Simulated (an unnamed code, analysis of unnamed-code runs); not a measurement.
# The substitutional impurity Cu_La in LaNbO4 (C2/c) at charge −2, part 2 of 2

Aim: the structure, spin and electronic states of Cu_La in LaNbO4 (C2/c) with charge −2. The model is a cell of 48 host atoms with 1 La taken out and 1 Cu put in.

unnamed code; plane-wave PAW DFT, LDA+U (3 eV); relaxation and single points of a defect supercell at fixed charge in a uniform background.

So far: Starting point; Relaxing the atoms, LDA+U (3 eV).

### 3. Levels and charges at this geometry

Level of this step: plane-wave PAW DFT, LDA+U; single point of a charged defect supercell on the structure relaxed with LDA+U (unnamed code).

The relaxed structure is kept and the sampling changed to a 2×2×2 shifted mesh. This run also reports how far each state near the gap is spread.

The sampling is now a 2×2×2 shifted mesh.

Input file qm2.point/input.yaml:

```yaml
crystal:
  checkpoint: "../qm2.relax_smeared.run"
  host: checkpoint
total_charge: -2
basis:
  ecutwfc: 520
  xc_grid: 2
hamiltonian:
  xc: lda
  hubbard: { sites: [{ species: Cu, l: d, u_eff: 3.0 }] }
kpoints:
  mp_grid: { grid: [2, 2, 2], shift: [0.5, 0.5, 0.5] }
scf:
  occupations: { method: fermi_dirac, width: 0.01 }
  max_iter: 60
output:
  forces: true
  eigenvalues: true
  charged_corrections:
    epsilon: [[5.2, 0.0, -0.27], [0.0, 4.83, 0.0], [-0.27, 0.0, 5.0]]
    static_epsilon: [[26.35, 0.0, -8.57], [0.0, 15.08, 0.0], [-8.57, 0.0, 22.95]]
    defect_position: [0.0, 0.368548, 0.375]
  eigenstates: { localisation: true }
  populations: true
  band_densities: [{ bands: [v1, v1] }, { bands: [c1, c1] }]
  write_density: true
  write_potential: true
  volumetric_format: npy
checkpoint:
  write: "../qm2.point.run"
  compress: false
  write_wavefunctions: false
  write_every: 100000
```

Launch:

```console
$ dft run input.yaml --threads 4 --pin off --max-ram 7536MiB --backend cpu --events-out ev --progress --plain --runs-dir out
```

Numbers of over 12 decimals in the logs are rounded to 6 here.

Output:

```text
[...]
crystal.checkpoint: the structure is that of <dir>, a `relax` run, at its step 11: its result, under lda at a charge of -2 e; 48 atoms read, 0 with a starting moment; no density is read with it (checkpoint.read); crystal.structure_sha256 for this input is
[...]
Crystal: 48 atoms, lattice volume = 632.578 Å³
Basis set: ecut = 520 eV, 17039 PW (Γ), exchange–correlation on 108×180×160 points (8 copies of the dense FFT grid, shifted against one another)
Bands: 245, of which v1, the nominal top of the filled ones, is band 197 counted from 1 (196 counted from 0)
Symmetry: 1 space group operations
[...]
k-points: 4 of 8 (time reversal used)
[...]
SCF iter   1: F=—  HF=-102459.279744 eV  |F-HF|=—  |Δ(HF+E_count)|=         —  Δρ=7.41e-2  dr2=8.04e1  ethr=3.10e-3  ⟨swp⟩=6.0  Hψ=3292  notcnv=0
[...]
SCF iter  15: F=-102440.207612 eV  HF=-102440.207612 eV  |F-HF|=1.58e-8  |Δ(HF+E_count)|=   9.24e-8  Δρ=2.30e-6  dr2=2.90e-8  ethr=2.54e-11  ⟨swp⟩=7.0  Hψ=6016  notcnv=0
SCF 1 converged in 15 iterations: F = -102440.207612 eV  dr2 = 2.90e-8
[...]
SCF converged after 15 iterations
Free energy (F): -102440.207612 eV
[...]
Internal energy: -102440.207612 eV  (E = F + TS)
E sigma→0 (E₀):  -102440.207612 eV
Fermi energy:    11.559439 eV
[...]
--- Forces (eV/Å), atoms counted from 1 ---
  atom   1  Cu     0.00011299    -0.12400601    -0.00172314
  atom   2  La     0.00012245    -0.17459186    -0.00034194
  [... 3 atoms left out ...]
  atom   6  Nb     0.00061385    -0.39504687     0.00022613
  [... 5 atoms left out ...]
  atom  12  O      0.00311758     0.11141430     0.10342793
  [... 1 atom left out ...]
  atom  14  O      0.00810327    -0.30384507     0.02915346
  atom  15  O     -0.00806798    -0.30393631    -0.02958079
  [... 1 atom left out ...]
  atom  17  O      0.02083423     0.20392376    -0.02645871
  [... 2 atoms left out ...]
  atom  20  O     -0.01996187     0.20196935     0.02685780
  [... 3 atoms left out ...]
  atom  24  O     -0.12700022     0.00196034    -0.15922024
  [... 8 atoms left out ...]
  atom  33  O     -0.00300294     0.11162788    -0.10400346
  [... 11 atoms left out ...]
  atom  45  O      0.12553231    -0.00004256     0.16066036
  [... 3 atoms left out ...]
  max |Σ_I F_I| component: 3.19e-5 eV/Å
[...]
F Makov-Payne    = n/a  (the rows are of the electrons' constant alone; dft place-levels tells what screens the charge)
[...]
--- Band table (eV) ---
[...]
[... further k-points left out ...]
Occupation matrices written to <dir>
--- Löwdin populations: 48 sites ---
  site symbol       q [e]
     0     Cu     18.2468
     1     La     10.1826
  [... 3 atoms left out ...]
     5     Nb     11.5865
  [... 5 atoms left out ...]
    11      O      6.6098
  [... 1 atom left out ...]
    13      O      6.5755
    14      O      6.5756
  [... 1 atom left out ...]
    16      O      6.5886
  [... 2 atoms left out ...]
    19      O      6.5855
  [... 3 atoms left out ...]
    23      O      6.5638
  [... 8 atoms left out ...]
    32      O      6.6099
  [... 11 atoms left out ...]
    44      O      6.5639
  [... 3 atoms left out ...]
  spilling = 0.004047 (of n_electrons = 394.000000)
--- Band densities, each state counted as filled ---
  window                                       electrons  max residual (eV)  cut levels
  bands: [v1, v1]                               2.000000             2.1e-9           0
  bands: [c1, c1]                               2.000000             1.1e-4           0
```

It took 90 s on 4 threads of AMD EPYC 7R43, shared host; peak memory 4.3 GiB.

Under LDA+U (3 eV) at a 2×2×2 shifted mesh the largest force component on this structure is 0.40 eV/Å, so it isn't at rest in these settings.

From eigenstates.tsv, first k-point; energies on the run's zero. The participation number counts the atoms that a state is spread over, of 48; bands count from 0.

```csv
spin,band,energy (eV),occupation,participation,largest share on,share
both,191,8.882,2.00,20.9,O14,0.09
both,192,9.455,2.00,1.4,Cu1,0.85
both,193,9.570,2.00,1.6,Cu1,0.79
both,194,9.618,2.00,1.6,Cu1,0.80
both,195,10.113,2.00,1.7,Cu1,0.76
both,196,10.491,2.00,2.0,Cu1,0.70
both,197,12.742,0.00,8.1,Nb5,0.32
both,198,12.766,0.00,11.2,Nb29,0.25
both,199,12.868,0.00,18.0,Nb30,0.14
both,200,12.912,0.00,15.9,Nb7,0.17
both,201,12.943,0.00,18.7,Nb31,0.11
```

Under LDA+U (3 eV) at the first k-point of a 2×2×2 shifted mesh, the highest filled state is spread over 2 of 48 atoms, and the lowest empty one, 2.25 eV above it, is spread over 8 of 48 atoms.

Valence electrons by atom (Löwdin), nearest atoms first, with the excess over far atoms of the same element, which can also hold differences between inequivalent host sites (the log counts sites from 0):

```csv
atom,distance from the centre (Å),electrons,excess
Cu1,0.68,18.247,-
O20,2.37,6.585,0.031
O17,2.37,6.589,0.035
O45,2.47,6.564,0.010
O24,2.48,6.564,0.010
O33,2.53,6.610,0.056
O12,2.54,6.610,0.056
O14,2.74,6.576,0.022
```

Smooth density of the highest filled band in the ab plane at fractional z = 0.375, through the centre, with atoms of Cu and La and Nb and O within 0.45 Å of it.

Values in Å⁻³, 13 rows by 16 columns, each cell a mean:
```
0.0 0.0 0.0 0.0 0.0 0.0 0.0 0.0 0.0 0.0 0.0 0.0 0.0 0.0 0.0 0.0
0.0 0.0 0.0 0.0 0.0 0.0 0.0 0.0 0.0 0.0 0.0 0.0 0.0 0.0 0.0 0.0
0.0 0.0 0.0 0.0 0.0 0.0 0.0 0.0 0.0 0.0 0.0 0.0 0.0 0.0 0.0 0.0
0.0 0.0 0.0 0.0 0.0 0.0 0.0 0.0 0.0 0.0 0.0 0.0 0.0 0.0 0.0 0.0
0.0 0.0 0.0 0.0 0.0 0.0 0.0 0.0 0.0 0.0 0.0 0.0 0.0 0.0 0.0 0.0
0.0 0.0 0.0 0.0 0.0 0.0 0.0 0.0 0.0 0.0 0.0 0.0 0.0 0.0 0.0 0.0
0.0 0.0 0.0 0.0 0.0 0.0 0.0 0.0 0.0 0.0 0.0 0.0 0.0 0.0 0.0 0.0
0.0 0.0 0.0 0.0 0.0 0.0 0.0 0.0 0.0 0.0 0.0 0.0 0.0 0.0 0.0 0.0
1.7 0.6 0.1 0.0 0.1 0.0 0.0 0.0 0.0 0.0 0.0 0.0 0.0 0.0 0.3 1.1
0.7 0.3 0.0 0.0 0.1 0.0 0.0 0.0 0.0 0.0 0.0 0.0 0.0 0.0 0.1 0.5
0.0 0.0 0.0 0.0 0.0 0.0 0.0 0.0 0.0 0.0 0.0 0.0 0.0 0.0 0.0 0.0
0.0 0.0 0.0 0.0 0.0 0.0 0.0 0.0 0.0 0.0 0.0 0.0 0.0 0.0 0.0 0.0
0.0 0.0 0.0 0.0 0.0 0.0 0.0 0.0 0.0 0.0 0.0 0.0 0.0 0.0 0.0 0.0
```
Columns run along a (7.2 Å), rows up along b (11.3 Å). Atoms in or near the plane, at fractional coordinates: Cu at (0.00, 0.31), La at (0.50, 0.87), Nb at (0.00, 0.90), Nb at (0.50, 0.40), O at (0.23, 0.03), O at (0.71, 0.54), O at (0.29, 0.54), O at (0.77, 0.03), O at (0.34, 0.30), O at (0.86, 0.80), O at (0.14, 0.80), O at (0.66, 0.30).

Smooth density of the lowest empty band in the ab plane at fractional z = 0.375, through the centre, with atoms of Cu and La and Nb and O within 0.45 Å of it.

Ten steps, logarithmic in the rise over the least value, from '_' (0.00 Å⁻³) to '@' (0.31 Å⁻³), each cell a mean:
```
@@##--::..__________..________..::::==%%
%%####**--..____....::....____::==####%%
%%%%%%**--____..--==++==::____..==##%%%%
@@##::::--::::::--==++==::::::--::::==%%
##++::--++==--::::::::::::::--++==::--**
::....::..........______......::::::..::
____..::..______________________..::..__
____....________________________....____
________________________________________
______________________________..________
________......______________....________
__________....____________....__________
________________________________________
__________________....__________________
__________________......________________
..______________________________________
--..__________________________________::
________________________________________
________________________________________
________________________________________
________________________________________
::..________________________________....
==--::..::::--..________..::--::....::==
##**--....--==::..______..--==::....==**
```
Columns run along a (7.2 Å), rows up along b (11.3 Å). Atoms in or near the plane, at fractional coordinates: Cu at (0.00, 0.31), La at (0.50, 0.87), Nb at (0.00, 0.90), Nb at (0.50, 0.40), O at (0.23, 0.03), O at (0.71, 0.54), O at (0.29, 0.54), O at (0.77, 0.03), O at (0.34, 0.30), O at (0.86, 0.80), O at (0.14, 0.80), O at (0.66, 0.30).

Electrostatic potential energy in the ab plane at fractional z = 0.375, through the centre, with atoms of Cu and La and Nb and O within 0.45 Å of it. With pseudopotentials it is smooth inside the atoms' cores, unlike the true potential.

Ten even steps from '_' (-45 eV) to '@' (16 eV), each cell a mean:
```
--==##%%%%##%%@@%%######%%@@%%##%%%%**--
____==%%@@@@@@##++--::--**%%@@@@%%**::__
____--##@@@@%%**::--++::--##@@@@%%**..__
..--****##%%%%**::--==::--##%%%%****++::
####**----##%%##++--::--**%%%%++--==####
@@@@%%++++%%@@@@%%####%%%%@@@@##++**@@@@
@@@@@@@@@@@@@@@@@@@@@@@@@@@@@@@@@@@@@@@@
@@@@@@@@@@@@@@@@@@@@@@@@@@@@@@@@@@@@@@@@
@@@@@@@@@@@@@@@@@@@@@@@@@@@@@@@@@@@@@@@@
@@@@@@@@%%**##@@@@@@@@@@@@%%**##@@@@@@@@
@@@@@@%%==..--##@@@@@@@@@@++::::**@@@@@@
@@@@@@@@++--==%%%%%%%%%%%%**--==##@@@@@@
@@@@@@@@@@%%%%%%**----++##%%%%@@@@@@@@@@
@@@@@@@@@@@@@@**::______==%%@@@@@@@@@@@@
##%%@@@@@@@@@@**..______--%%@@@@@@@@%%##
..--##@@@@##****++::..--******@@@@@@**::
__..**@@%%--::==##%%##%%**--::**@@%%==..
::==##@@@@**==**@@@@@@@@%%++==##@@@@**--
%%%%@@@@@@@@@@@@@@@@@@@@@@@@@@@@@@@@@@%%
@@@@@@@@@@@@@@@@@@@@@@@@@@@@@@@@@@@@@@@@
@@@@@@@@@@@@@@@@@@@@@@@@@@@@@@@@@@@@@@@@
@@@@@@@@%%##%%@@@@@@@@@@@@@@%%##@@@@@@@@
@@@@@@%%==::==%%@@@@@@@@@@##--::++@@@@@@
%%%%@@%%==::==%%@@@@@@@@@@**--::++%%%%%%
```
Columns run along a (7.2 Å; values clipped at the 3rd and 97th percentile), rows up along b (11.3 Å). Atoms in or near the plane, at fractional coordinates: Cu at (0.00, 0.31), La at (0.50, 0.87), Nb at (0.00, 0.90), Nb at (0.50, 0.40), O at (0.23, 0.03), O at (0.71, 0.54), O at (0.29, 0.54), O at (0.77, 0.03), O at (0.34, 0.30), O at (0.86, 0.80), O at (0.14, 0.80), O at (0.66, 0.30).

From the caveats of place-levels on the LDA+U (3 eV) run of this state at a 2×2×2 shifted mesh, each cut to its opening words:

- charge −2: it parts from the run at its places by a charge that spreads by about 1.9 Å along one vector (1 Å or more is wide), by its potential at epsilon [[5.2, 0, [...]
- charge −2: its alignment with the host at atomic sites is doubtful: the mean over the far sites moves by -0.0658 eV from their farther parts to their nearer, more than [...]
- charge −2: the host's ions (past the first shell or, of a walk that freed a part, those that it held) aren't shown at rest: they stand up to 0.141 Å off their sites, 1.29 [...]
- charge −2: its sublattices stand up to 0.0416 Å off the host's, which by the two runs' forces adds about -0.05 eV to its energy against the host's, and moves the band [...]
- charge −2: its displacements don't fall off away from the defect: farther atoms stand 0.034 Å off the host's places

### 4. Outcome

| Property | Result |
| --- | --- |
| charge | −2 |
| total moment | none, the run has no spin polarisation |
| energy gained in the first finished relaxation of this state as set up | 1.86 eV, from the randomly displaced start |
| largest displacement from the ideal sites | 0.67 Å |
| neighbours of Cu1 | O 2.02, O 2.02, O 2.22, O 2.24, O 2.91, O 2.92 Å |
| move of Cu1 off its site | 0.67 Å |
| highest filled state at the first k-point | spread over 2 of 48 atoms |
| lowest empty state at the first k-point | 2.25 eV above it, spread over 8 of 48 atoms |

**Reading.** At charge −2 the cell relaxes by 1.86 eV from its start (a figure that depends in part on that start) in its first finished relaxation; after the last one (LDA+U (3 eV)) atoms stand up to 0.67 Å from the ideal sites; at the first k-point the highest filled state is spread over 2 of 48 atoms and the lowest empty one lies 2.25 eV above it. place-levels (LDA+U) holds charge −2 at 0 μB. The energy fell by 1.856 eV from the randomly displaced start; against the sites as typed, Cu1 ends farthest off, by 0.67 Å, once the mean shift is taken out. Cu1 ends 0.68 Å from where it was put, so the defect's name tells the start alone. Against a neutral run at the same places, place-levels reads the difference in charge as wide (1.89 Å where it is widest against the cell, wide from 0.95 Å); the carrier so read can be that of either run. Keep in mind: the images are only 7.2 Å apart; the impurity's levels and spin depend on the U chosen (Cu d 3.0 eV); spin–orbit coupling, which can matter with heavy atoms, is left out; force components of up to 0.40 eV/Å remain in a run at the final settings.

[Logs are printed without paths, hosts, clocks, repeated set-up lines and the standing remarks that a program may print on its own settings, such as how far it seeks lower states.]

[Hosts, paths, dates, database ids (printed as entryN), source tags and the programs' standing remarks are cut or masked in the printed files.]

[A defect's name tells the site on which it was built; relaxed atoms can leave that site.]

[For some hosts the program warned that the k-mesh of the response run may be too coarse for force constants and the static dielectric constant; such warnings are not shown here.]
